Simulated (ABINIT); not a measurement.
## Beyond one shot: KI (Pm-3m)

Wanted: G0W0 and self-consistent gaps of KI (Pm-3m), with the cost of the cycles.

Main program and level: ABINIT 10.8.3; LDA and many-body steps on it, plane waves.

Most raw output is cut from this account.

## (1) Starting point

The structure is cubic, space group Pm-3m (No. 221). Conventional cell: a = 4.291 Å, b = 4.291 Å, c = 4.291 Å, α = 90.00°, β = 90.00°, γ = 90.00°. Nearest to K lie 8 I at 3.72 Å. Nearest to I lie 8 K at 3.72 Å. Farther neighbours and most contacts between anions are not listed.

The cell and positions are those that the Materials Project relaxed with its own functionals (PBE, PBE+U or r2SCAN), kept fixed. This is not the form that KI usually takes at ambient conditions. Spin-orbit coupling is left out unless a step names it.

## (2) Empty states on the mesh, 2×2×2 mesh, 44 bands

This step: ABINIT 10.8.3; DFT, LDA, plane waves, norm-conserving pseudopotentials.

The sums over transitions need many empty states on a uniform mesh; this step solves for them.

File run.abi:

```
acell 3*1.0 Angstrom
rprim 
  4.291196660000 0.000000000000 0.000000000000
  0.000000000000 4.291196660000 0.000000000000
  0.000000000000 0.000000000000 4.291196660000
ntypat 2
znucl 19 53
natom 2
typat 1 2
xred 
  0.000000000000 0.000000000000 0.000000000000
  0.500000000000 0.500000000000 0.500000000000
pp_dirpath "pseudos"
pseudos "K.upf, I.upf"
ecut 32
ngkpt 2 2 2
nshiftk 1
shiftk 0 0 0
kptopt 1
chksymbreak 0
iscf -2
irdden 1
istwfk *1
nband 44
nbdbuf 4
tolwfr 1e-09
nstep 60
prtvol 0
indata_prefix "in"
outdata_prefix "out"
tmpdata_prefix "tmp"
```

Command:

```bash
$ OMP_NUM_THREADS=1 mpirun -n 4 abinit run.abi > log
```

It took 6.1 s on 4 MPI ranks of Arm Neoverse V2, shared host; peak memory 0.27 GiB.

This step gave:

- gap: 2.984 eV
- k of the valence top: 0.5, 0.5, 0
- k of the conduction bottom: 0, 0, 0
- least direct gap: 3.352 eV
- k points computed: 4
- lowest point of the top converged band, above the valence top: 27.23 eV

On this mesh the gap is 2.984 eV.

The density comes from a self-consistent run that is not shown.

## (3) Screening, 2×2×2 mesh, 40 bands, screening to 87.1 eV

The RPA dielectric matrix is built and inverted for each q.

This step: RPA screening on LDA, plane waves, norm-conserving pseudopotentials.

Changes to run.abi since step 2:

```diff
@@ -20,10 +20,11 @@
 chksymbreak 0
-iscf -2
-irdden 1
 istwfk *1
-nband 44
-nbdbuf 4
-tolwfr 1e-09
-nstep 60
-prtvol 0
+occopt 1
+irdwfk 1
+optdriver 3
+nband 40
+ecuteps 3.2
+inclvkb 2
+awtr 1
+symchi 1
 indata_prefix "in"
```

Elapsed: 2.6 s, on 4 MPI ranks; peak memory 0.12 GiB; 10 s of CPU time.

Numbers from this step:

```
ε∞ with local fields, on this mesh, along the program's q direction : 4.794
the same without local fields                                       : 5.742
plasma frequency                                                    : 16.71 eV
plane waves in the screening matrix                                 : 147
```

Local fields lower ε∞ by 17 %. On a Γ-centred mesh this coarse the value itself is usually too large, while a short band sum pulls it down.

## (4) G0W0

The self-energy is evaluated for the states that the input lists, and the levels follow from it, in one-shot runs by the linearised quasiparticle equation.

This step: G0W0 on LDA, plane waves, norm-conserving pseudopotentials.

Changes to run.abi since step 3:

```diff
@@ -23,8 +23,17 @@
 irdwfk 1
-optdriver 3
+optdriver 4
 nband 40
+gwcalctyp 0
+ecutsigx 32
+symsigma 1
+nkptgw 2
+kptgw 
+  0.5000000000 0.5000000000 0.0000000000
+  0.0000000000 0.0000000000 0.0000000000
+bdgw 
+  6 10
+  6 11
 ecuteps 3.2
-inclvkb 2
-awtr 1
-symchi 1
+irdscr 1
+ppmodel 1
 indata_prefix "in"
```

Elapsed: 2.8 s, on 4 MPI ranks; peak memory 0.16 GiB.

Numbers from this step:

- G0W0 gap on the points computed: 4.781 eV
- starting gap on the mesh: 2.984 eV
- k of the valence top: 0.5, 0.5, 0
- k of the conduction bottom: 0, 0, 0
- Z at the valence top: 0.807
- Z at the conduction bottom: 0.835
- least direct G0W0 gap on the computed points: 5.199 eV

The gap on the mesh goes from 2.98 eV to 4.78 eV, a correction of +1.80 eV.

## (5) QSGW, cycle 1

This step: QSGW on LDA, plane waves, norm-conserving pseudopotentials.

Changes to run.abi since step 4:

```diff
@@ -25,12 +25,16 @@
 nband 40
-gwcalctyp 0
+gwcalctyp 28
 ecutsigx 32
-symsigma 1
-nkptgw 2
+symsigma 0
+nkptgw 4
 kptgw 
+  0.0000000000 0.0000000000 0.0000000000
+  0.5000000000 0.0000000000 0.0000000000
   0.5000000000 0.5000000000 0.0000000000
-  0.0000000000 0.0000000000 0.0000000000
+  0.5000000000 0.5000000000 0.5000000000
 bdgw 
-  6 10
-  6 11
+  1 14
+  1 14
+  1 14
+  1 14
 ecuteps 3.2
@@ -38,2 +42,3 @@
 ppmodel 1
+rhoqpmix 0.3
 indata_prefix "in"
```

Wall time 5.3 s (4 MPI ranks); peak memory 0.89 GiB; 21 s of CPU time.

This step gave:

```yaml
quasiparticle_gap_on_the_mesh: 5.17 eV
gap_of_the_density_functional_on_the_mesh: 2.984 eV
k_of_the_valence_top: 0.5, 0.5, 0
k_of_the_conduction_bottom: 0, 0, 0
z_at_the_valence_top: 1
z_at_the_conduction_bottom: 1
least_direct_quasiparticle_gap_on_the_computed_points: 5.589 eV
```

Against G0W0 in ABINIT (2×2×2 mesh, 40 bands, screening to 87.1 eV, Godby-Needs plasmon pole), the gap moves by +0.389 eV.

## (6) Screening, 2×2×2 mesh, 40 bands, screening to 87.1 eV

This step: RPA screening on LDA, plane waves, norm-conserving pseudopotentials.

Changes to run.abi since step 5:

```diff
@@ -23,22 +23,13 @@
 irdwfk 1
-optdriver 4
+optdriver 3
 nband 40
+ecuteps 3.2
+inclvkb 2
+awtr 1
+symchi 1
 gwcalctyp 28
-ecutsigx 32
-symsigma 0
-nkptgw 4
-kptgw 
-  0.0000000000 0.0000000000 0.0000000000
-  0.5000000000 0.0000000000 0.0000000000
-  0.5000000000 0.5000000000 0.0000000000
-  0.5000000000 0.5000000000 0.5000000000
-bdgw 
-  1 14
-  1 14
-  1 14
-  1 14
-ecuteps 3.2
-irdscr 1
-ppmodel 1
-rhoqpmix 0.3
+mbpt_sciss 2.235 eV
+nqptdm 1
+qptdm 
+  0 0 0
 indata_prefix "in"
```

Run time: 2.4 s. Hardware: 4 MPI ranks; peak memory 0.11 GiB; 9.1 s of CPU time.

This step gave:

| Item | Value |
| --- | --- |
| ε∞ with local fields, on this mesh, along the program's q direction | 3.761 |
| the same without local fields | 4.364 |
| plasma frequency | 16.71 eV |
| plane waves in the screening matrix | 147 |

This screening uses the functional's bands under a rigid shift, the mean opening of the cycle before.

## (7) Screening, 2×2×2 mesh, 40 bands, screening to 87.1 eV

This step: RPA screening on LDA from quasiparticle energies and orbitals, plane waves, norm-conserving pseudopotentials.

Changes to run.abi since step 6:

```diff
@@ -29,7 +29,9 @@
 symchi 1
+irdqps 1
 gwcalctyp 28
-mbpt_sciss 2.235 eV
-nqptdm 1
+nqptdm 3
 qptdm 
-  0 0 0
+  0.5000000000 0.0000000000 0.0000000000
+  0.5000000000 0.5000000000 0.0000000000
+  0.5000000000 0.5000000000 0.5000000000
 indata_prefix "in"
```

File mrgscr.stdin:

```
2
merged
q0_SCR
out_SCR
1
```

Command:

```bash
$ OMP_NUM_THREADS=1 mpirun -n 4 abinit run.abi > log; mrgscr < mrgscr.stdin
```

The job ended after 2.2 s (4 MPI ranks; peak memory 0.11 GiB).

Numbers from this step:

```yaml
plasma_frequency: 16.71 eV
plane_waves_in_the_screening_matrix: 147
```

This screening reads the quasiparticle levels of the cycle before.

## (8) QSGW, cycle 2

The corrected levels of the last cycle go back in.

This step: QSGW on LDA, plane waves, norm-conserving pseudopotentials.

Changes to run.abi since step 7:

```diff
@@ -23,12 +23,10 @@
 irdwfk 1
-optdriver 3
+optdriver 4
 nband 40
-ecuteps 3.2
-inclvkb 2
-awtr 1
-symchi 1
-irdqps 1
 gwcalctyp 28
-nqptdm 3
-qptdm 
+ecutsigx 32
+symsigma 0
+nkptgw 4
+kptgw 
+  0.0000000000 0.0000000000 0.0000000000
   0.5000000000 0.0000000000 0.0000000000
@@ -36,2 +34,12 @@
   0.5000000000 0.5000000000 0.5000000000
+bdgw 
+  1 14
+  1 14
+  1 14
+  1 14
+ecuteps 3.2
+irdscr 1
+ppmodel 1
+irdqps 1
+rhoqpmix 0.3
 indata_prefix "in"
```

Command:

```bash
$ OMP_NUM_THREADS=1 mpirun -n 4 abinit run.abi > log
```

Elapsed: 5.4 s, on 4 MPI ranks; peak memory 0.89 GiB.

Numbers from this step:

```
quasiparticle gap on the mesh                         : 5.543 eV
gap of the density functional on the mesh             : 2.984 eV
k of the valence top                                  : 0.5, 0.5, 0
k of the conduction bottom                            : 0, 0, 0
least direct quasiparticle gap on the computed points : 5.967 eV
```

Against the cycle before, the gap moves by +0.373 eV.

## (9) Screening, 2×2×2 mesh, 40 bands, screening to 87.1 eV

This step: RPA screening on LDA, plane waves, norm-conserving pseudopotentials.

Changes to run.abi since step 8:

```diff
@@ -23,23 +23,13 @@
 irdwfk 1
-optdriver 4
+optdriver 3
 nband 40
+ecuteps 3.2
+inclvkb 2
+awtr 1
+symchi 1
 gwcalctyp 28
-ecutsigx 32
-symsigma 0
-nkptgw 4
-kptgw 
-  0.0000000000 0.0000000000 0.0000000000
-  0.5000000000 0.0000000000 0.0000000000
-  0.5000000000 0.5000000000 0.0000000000
-  0.5000000000 0.5000000000 0.5000000000
-bdgw 
-  1 14
-  1 14
-  1 14
-  1 14
-ecuteps 3.2
-irdscr 1
-ppmodel 1
-irdqps 1
-rhoqpmix 0.3
+mbpt_sciss 2.572 eV
+nqptdm 1
+qptdm 
+  0 0 0
 indata_prefix "in"
```

Elapsed: 2.4 s, on 4 MPI ranks; peak memory 0.12 GiB; 9.3 s of CPU time.

Numbers from this step:

```
ε∞ with local fields, on this mesh, along the program's q direction : 3.658
the same without local fields                                       : 4.227
plasma frequency                                                    : 16.71 eV
plane waves in the screening matrix                                 : 147
```

This screening uses the functional's bands under a rigid shift, the mean opening of the cycle before.

## (10) Screening, 2×2×2 mesh, 40 bands, screening to 87.1 eV

This step: RPA screening on LDA from quasiparticle energies and orbitals, plane waves, norm-conserving pseudopotentials.

Changes to run.abi since step 9:

```diff
@@ -29,7 +29,9 @@
 symchi 1
+irdqps 1
 gwcalctyp 28
-mbpt_sciss 2.572 eV
-nqptdm 1
+nqptdm 3
 qptdm 
-  0 0 0
+  0.5000000000 0.0000000000 0.0000000000
+  0.5000000000 0.5000000000 0.0000000000
+  0.5000000000 0.5000000000 0.5000000000
 indata_prefix "in"
```

mrgscr.stdin is that of step 7.

Command:

```bash
$ OMP_NUM_THREADS=1 mpirun -n 4 abinit run.abi > log; mrgscr < mrgscr.stdin
```

Elapsed: 2.2 s, on 4 MPI ranks; peak memory 0.11 GiB; 8.6 s of CPU time.

This step gave:

```yaml
plasma_frequency: 16.71 eV
plane_waves_in_the_screening_matrix: 147
```

This screening reads the quasiparticle levels of the cycle before.

## (11) QSGW, cycle 3

This step: QSGW on LDA, plane waves, norm-conserving pseudopotentials.

Changes to run.abi since step 10:

```diff
@@ -23,12 +23,10 @@
 irdwfk 1
-optdriver 3
+optdriver 4
 nband 40
-ecuteps 3.2
-inclvkb 2
-awtr 1
-symchi 1
-irdqps 1
 gwcalctyp 28
-nqptdm 3
-qptdm 
+ecutsigx 32
+symsigma 0
+nkptgw 4
+kptgw 
+  0.0000000000 0.0000000000 0.0000000000
   0.5000000000 0.0000000000 0.0000000000
@@ -36,2 +34,12 @@
   0.5000000000 0.5000000000 0.5000000000
+bdgw 
+  1 14
+  1 14
+  1 14
+  1 14
+ecuteps 3.2
+irdscr 1
+ppmodel 1
+irdqps 1
+rhoqpmix 0.3
 indata_prefix "in"
```

Command:

```bash
$ OMP_NUM_THREADS=1 mpirun -n 4 abinit run.abi > log
```

Elapsed: 5.4 s, on 4 MPI ranks; peak memory 0.89 GiB; 21 s of CPU time.

This step gave:

* quasiparticle gap on the mesh: 5.628 eV
* gap of the density functional on the mesh: 2.984 eV
* k of the valence top: 0.5, 0.5, 0
* k of the conduction bottom: 0, 0, 0
* least direct quasiparticle gap on the computed points: 6.049 eV

Against the cycle before, the gap moves by +0.085 eV.

## (12) Screening, 2×2×2 mesh, 40 bands, screening to 87.1 eV

This step: RPA screening on LDA, plane waves, norm-conserving pseudopotentials.

Changes to run.abi since step 11:

```diff
@@ -23,23 +23,13 @@
 irdwfk 1
-optdriver 4
+optdriver 3
 nband 40
+ecuteps 3.2
+inclvkb 2
+awtr 1
+symchi 1
 gwcalctyp 28
-ecutsigx 32
-symsigma 0
-nkptgw 4
-kptgw 
-  0.0000000000 0.0000000000 0.0000000000
-  0.5000000000 0.0000000000 0.0000000000
-  0.5000000000 0.5000000000 0.0000000000
-  0.5000000000 0.5000000000 0.5000000000
-bdgw 
-  1 14
-  1 14
-  1 14
-  1 14
-ecuteps 3.2
-irdscr 1
-ppmodel 1
-irdqps 1
-rhoqpmix 0.3
+mbpt_sciss 2.659 eV
+nqptdm 1
+qptdm 
+  0 0 0
 indata_prefix "in"
```

Elapsed: 2.4 s, on 4 MPI ranks; peak memory 0.11 GiB.

Numbers from this step:

| Item | Value |
| --- | --- |
| ε∞ with local fields, on this mesh, along the program's q direction | 3.632 |
| the same without local fields | 4.194 |
| plasma frequency | 16.71 eV |
| plane waves in the screening matrix | 147 |

This screening uses the functional's bands under a rigid shift, the mean opening of the cycle before.

## (13) Screening, 2×2×2 mesh, 40 bands, screening to 87.1 eV

This step: RPA screening on LDA from quasiparticle energies and orbitals, plane waves, norm-conserving pseudopotentials.

Changes to run.abi since step 12:

```diff
@@ -29,7 +29,9 @@
 symchi 1
+irdqps 1
 gwcalctyp 28
-mbpt_sciss 2.659 eV
-nqptdm 1
+nqptdm 3
 qptdm 
-  0 0 0
+  0.5000000000 0.0000000000 0.0000000000
+  0.5000000000 0.5000000000 0.0000000000
+  0.5000000000 0.5000000000 0.5000000000
 indata_prefix "in"
```

mrgscr.stdin is that of step 10.

Command:

```bash
$ OMP_NUM_THREADS=1 mpirun -n 4 abinit run.abi > log; mrgscr < mrgscr.stdin
```

It took 2.2 s on 4 MPI ranks; peak memory 0.11 GiB.

Numbers from this step:

| Item | Value |
| --- | --- |
| plasma frequency | 16.71 eV |
| plane waves in the screening matrix | 147 |

This screening reads the quasiparticle levels of the cycle before.

## (14) QSGW, cycle 4

This step: QSGW on LDA, plane waves, norm-conserving pseudopotentials.

Changes to run.abi since step 13:

```diff
@@ -23,12 +23,10 @@
 irdwfk 1
-optdriver 3
+optdriver 4
 nband 40
-ecuteps 3.2
-inclvkb 2
-awtr 1
-symchi 1
-irdqps 1
 gwcalctyp 28
-nqptdm 3
-qptdm 
+ecutsigx 32
+symsigma 0
+nkptgw 4
+kptgw 
+  0.0000000000 0.0000000000 0.0000000000
   0.5000000000 0.0000000000 0.0000000000
@@ -36,2 +34,12 @@
   0.5000000000 0.5000000000 0.5000000000
+bdgw 
+  1 14
+  1 14
+  1 14
+  1 14
+ecuteps 3.2
+irdscr 1
+ppmodel 1
+irdqps 1
+rhoqpmix 0.3
 indata_prefix "in"
```

Command:

```bash
$ OMP_NUM_THREADS=1 mpirun -n 4 abinit run.abi > log
```

Elapsed: 5.4 s, on 4 MPI ranks; peak memory 0.89 GiB; 21 s of CPU time.

Numbers from this step:

```
quasiparticle gap on the mesh                         : 5.609 eV
gap of the density functional on the mesh             : 2.984 eV
k of the valence top                                  : 0.5, 0.5, 0
k of the conduction bottom                            : 0, 0, 0
least direct quasiparticle gap on the computed points : 6.031 eV
```

Against the cycle before, the gap moves by −0.019 eV.

## (15) Screening, 2×2×2 mesh, 40 bands, screening to 87.1 eV

This step: RPA screening on LDA, plane waves, norm-conserving pseudopotentials.

Changes to run.abi since step 14:

```diff
@@ -23,23 +23,13 @@
 irdwfk 1
-optdriver 4
+optdriver 3
 nband 40
+ecuteps 3.2
+inclvkb 2
+awtr 1
+symchi 1
 gwcalctyp 28
-ecutsigx 32
-symsigma 0
-nkptgw 4
-kptgw 
-  0.0000000000 0.0000000000 0.0000000000
-  0.5000000000 0.0000000000 0.0000000000
-  0.5000000000 0.5000000000 0.0000000000
-  0.5000000000 0.5000000000 0.5000000000
-bdgw 
-  1 14
-  1 14
-  1 14
-  1 14
-ecuteps 3.2
-irdscr 1
-ppmodel 1
-irdqps 1
-rhoqpmix 0.3
+mbpt_sciss 2.652 eV
+nqptdm 1
+qptdm 
+  0 0 0
 indata_prefix "in"
```

It took 2.4 s on 4 MPI ranks; peak memory 0.11 GiB; 9.2 s of CPU time.

This step gave:

* ε∞ with local fields, on this mesh, along the program's q direction: 3.634
* the same without local fields: 4.197
* plasma frequency: 16.71 eV
* plane waves in the screening matrix: 147

This screening uses the functional's bands under a rigid shift, the mean opening of the cycle before.

[end of part 1 of 2]

[Paths, hosts, dates, memory and timing lines, banners, echoed tables and standing remarks are left out of the program output.]

[Logs are printed without paths, hosts, clocks, repeated set-up lines and the standing remarks that a program may print on its own settings, such as how far it seeks lower states.]

[Runs of the session that timed out or met a known fault of the program may be left out.]

[Hosts, paths, dates, database ids (printed as entryN), source tags and the programs' standing remarks are cut or masked in the printed files.]

[G0W0 gaps are taken among the corrected bands and points alone; a level outside them can change the order at an edge.]

[Where the unnamed code stands beside ABINIT at settings called matched, ABINIT's density can come from a denser mesh and the files from another edition; pairs whose starting gaps differed by over 0.03 eV were left out, so agreement reads better than it is.]
